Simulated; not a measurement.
# Preparing LaNbO4 (C2/c) as a host crystal

Aim: the runs on the perfect crystal LaNbO4 (C2/c) that a defect calculation needs first.

Calculated with an electronic-structure code; plane-wave PAW DFT, LDA; single point of the host's primitive cell on a dense mesh, in the first sound run; inputs show where later runs differ.

Report form: the programs' logs are mostly left out.

## (1) Starting point

Symmetry: C2/c, No. 15, monoclinic system. The conventional cell has a = 7.158 Å, b = 11.267 Å, c = 5.101 Å, α = 90.00°, β = 129.75°, γ = 90.00°. Nearest to La lie 8 O at 2.40 to 2.54 Å. Nb has 6 O at 1.85 to 2.34 Å nearest. Nearest to O lie 2 Nb at 1.93 to 2.34 Å and 2 La at 2.45 to 2.54 Å. Nearest to O lie 1 Nb at 1.85 Å and 2 La at 2.40 to 2.46 Å. Farther neighbours and most contacts between anions are not listed.

## (2) Primitive cell on a dense mesh

A dense mesh gives the host's converged energy, against which the supercell's sampling is tested.

dense/input.yaml

```yaml
crystal:
  lattice:
    - [3.5788234939, -5.6333765763, 0.0346514914]
    - [3.5788234939, 5.6333765763, 0.0346514914]
    - [-3.2996858865, 0.0, 3.8901159633]
  atoms:
    - { symbol: La, position: [0.6314515969, 0.3685484031, 0.75] }
    - { symbol: La, position: [0.3685484031, 0.6314515969, 0.25] }
    - { symbol: Nb, position: [0.098126529, 0.901873471, 0.75] }
    - { symbol: Nb, position: [0.901873471, 0.098126529, 0.25] }
    - { symbol: O, position: [0.7984677505, 0.7375102985, 0.3019856857] }
    - { symbol: O, position: [0.2624897015, 0.2015322495, 0.1980143143] }
    - { symbol: O, position: [0.2015322495, 0.2624897015, 0.6980143143] }
    - { symbol: O, position: [0.7375102985, 0.7984677505, 0.8019856857] }
    - { symbol: O, position: [0.0562581493, 0.6451411214, 0.8380141612] }
    - { symbol: O, position: [0.3548588786, 0.9437418507, 0.6619858388] }
    - { symbol: O, position: [0.9437418507, 0.3548588786, 0.1619858388] }
    - { symbol: O, position: [0.6451411214, 0.0562581493, 0.3380141612] }
basis:
  ecutwfc: 420
  xc_grid: 2
hamiltonian:
  xc: lda
kpoints:
  mp_grid: { grid: [6, 6, 7] }
scf:
  occupations: { method: fermi_dirac, width: 0.01 }
  max_iter: 80
```

Launch:

```sh
$ dft run input.yaml --threads 4 --pin off --max-ram 7536MiB --backend cpu --events-out ev --progress --plain --runs-dir out
```

Wall time 5.5 s (4 threads of Intel Xeon Platinum 8488C (Sapphire Rapids), shared host); peak memory 0.94 GiB.

## (3) Self-consistent run

This step: plane-wave PAW DFT, LDA; single point of the defect-free supercell, a test of its k-points.

System of this step: LaNbO4 (C2/c). The cell holds 96 atoms: 16 La, 16 Nb and 64 O. Its edges and angles: a = 12.368 Å, b = 11.056 Å, c = 13.348 Å, α = 67.8°, β = 51.1°, γ = 87.8°.

pristine.sampling/input.yaml

```yaml
crystal:
  lattice:
    - [-3.2996858865, 11.2667531525, 3.8901159633]
    - [7.7159222025, 0.0, 7.9188378919]
    - [7.1576469877, 11.2667531525, 0.0693029827]
  atoms:
    - { symbol: La, position: [0.0592742016, 0.3453628992, 0.3092742016] }
    - { symbol: La, position: [0.0592742016, 0.3453628992, 0.8092742016] }
    - { symbol: La, position: [0.5592742016, 0.0953628992, 0.3092742016] }
    - { symbol: La, position: [0.5592742016, 0.0953628992, 0.8092742016] }
    - { symbol: La, position: [0.4407257984, 0.4046371008, 0.1907257984] }
    - { symbol: La, position: [0.4407257984, 0.4046371008, 0.6907257984] }
    - { symbol: La, position: [0.9407257984, 0.1546371008, 0.1907257984] }
    - { symbol: La, position: [0.9407257984, 0.1546371008, 0.6907257984] }
    - { symbol: Nb, position: [0.3259367355, 0.2120316322, 0.0759367355] }
    - { symbol: Nb, position: [0.3259367355, 0.2120316322, 0.5759367355] }
    - { symbol: Nb, position: [0.8259367355, 0.4620316322, 0.0759367355] }
    - { symbol: Nb, position: [0.8259367355, 0.4620316322, 0.5759367355] }
    - { symbol: Nb, position: [0.1740632645, 0.0379683678, 0.4240632645] }
    - { symbol: Nb, position: [0.1740632645, 0.0379683678, 0.9240632645] }
    - { symbol: Nb, position: [0.6740632645, 0.2879683678, 0.4240632645] }
    - { symbol: Nb, position: [0.6740632645, 0.2879683678, 0.9240632645] }
    - { symbol: O, position: [0.2517589676, 0.025113359, 0.2177623064] }
    - { symbol: O, position: [0.2517589676, 0.025113359, 0.7177623064] }
    - { symbol: O, position: [0.7517589676, 0.275113359, 0.2177623064] }
    - { symbol: O, position: [0.7517589676, 0.275113359, 0.7177623064] }
    - { symbol: O, position: [0.4677623064, 0.365126004, 0.0017589676] }
    - { symbol: O, position: [0.4677623064, 0.365126004, 0.5017589676] }
    - { symbol: O, position: [0.9677623064, 0.115126004, 0.0017589676] }
    - { symbol: O, position: [0.9677623064, 0.115126004, 0.5017589676] }
    - { symbol: O, position: [0.2482410324, 0.224886641, 0.2822376936] }
    - { symbol: O, position: [0.2482410324, 0.224886641, 0.7822376936] }
    - { symbol: O, position: [0.7482410324, 0.474886641, 0.2822376936] }
    - { symbol: O, position: [0.7482410324, 0.474886641, 0.7822376936] }
    - { symbol: O, position: [0.0322376936, 0.384873996, 0.4982410324] }
    - { symbol: O, position: [0.0322376936, 0.384873996, 0.9982410324] }
[... 60 atom lines left out ...]
    - { symbol: O, position: [0.609121994, 0.7764319224, 0.0964365199] }
    - { symbol: O, position: [0.609121994, 0.7764319224, 0.5964365199] }
    - { symbol: O, position: [0.3464365199, 0.9957888206, 0.359121994] }
    - { symbol: O, position: [0.3464365199, 0.9957888206, 0.859121994] }
    - { symbol: O, position: [0.8464365199, 0.7457888206, 0.359121994] }
    - { symbol: O, position: [0.8464365199, 0.7457888206, 0.859121994] }
basis:
  ecutwfc: 420
  xc_grid: 2
hamiltonian:
  xc: lda
kpoints:
  mp_grid: { grid: [1, 1, 1] }
scf:
  occupations: { method: fermi_dirac, width: 0.01 }
  max_iter: 80
```

Elapsed: 6.5 s, on 4 threads; peak memory 2 GiB; 23 s of CPU time.

Numbers from this step:

```yaml
energy_over_dense_mesh: 3.93e-4 eV/atom
```

## (4) Defect free supercell relaxed from its symmetric sites

This cell, the one that will hold the defects, is built from the relaxed host. Its coarser k-points can move the atoms a little, so it is relaxed from the symmetric sites, as the reference for the test of stability.

This step: plane-wave PAW DFT, LDA; relaxation of the defect-free supercell from its symmetric sites.

pristine.symmetric/input.yaml, as its differences from pristine.sampling/input.yaml of step 3:

```diff
@@ -53 +53,12 @@
   max_iter: 80
+output:
+  forces: true
+relax:
+  f_tol: 0.01
+  max_steps: 60
+  escape_saddle: false
+checkpoint:
+  write: "../pristine.symmetric.run"
+  compress: false
+  write_wavefunctions: false
+  write_every: 100000
```

Elapsed: 18 s, on 4 threads; peak memory 2 GiB.

No atom moved by 0.005 Å in the relaxation.

## (5) Defect free supercell relaxed from displaced atoms

This step: plane-wave PAW DFT, LDA; relaxation of the defect-free supercell from random displacements, a test of the host's stability.

pristine.rattled/input.yaml, as its differences from pristine.symmetric/input.yaml of step 4:

```diff
@@ -57,6 +57,6 @@
   f_tol: 0.01
-  max_steps: 60
-  escape_saddle: false
+  max_steps: 120
+  random_displacement: { amplitude: 0.08, seed: 57 }
 checkpoint:
-  write: "../pristine.symmetric.run"
+  write: "../pristine.rattled.run"
   compress: false
```

Run time: 33 s. Hardware: 4 threads; peak memory 2 GiB.

The steps of the relaxation:

| step | energy less that of the first step (eV) | largest force component (eV/Å) |
| --- | --- | --- |
| 1 | 0.0000 | 4.1350 |
| 2 | -2.9707 | 1.9371 |
| 3 | -4.7254 | 0.2015 |
| 4 | -4.7474 | 0.0330 |
| 5 | -4.7480 | 0.0039 |

The relaxation ends 49 meV an atom lower than the displaced start, with a largest force component of 0.0039 eV/Å.

## (6) What came out

```
supercell relaxed in its symmetry less the displaced and relaxed one : 0.000 eV
energy an atom at the zone centre alone less that on the dense mesh  : 0.000 eV
```

In words: Step 5: The energy fell by 4.748 eV from the randomly displaced start; the atoms end within 0.005 Å of the sites as typed, once the mean shift is taken out. The displaced cell ends within 0.01 eV of the symmetric one relaxed in its symmetry, so no lower structure shows in this supercell. All at zero temperature.

[Logs are printed without paths, hosts, clocks, repeated set-up lines and the standing remarks that a program may print on its own settings, such as how far it seeks lower states.]

[Hosts, paths, dates, database ids (printed as entryN), source tags and the programs' standing remarks are cut or masked in the printed files.]

[Runs of the host that timed out are not shown.]

[For some hosts the program warned that the k-mesh of the response run may be too coarse for force constants and the static dielectric constant; such warnings are not always shown.]
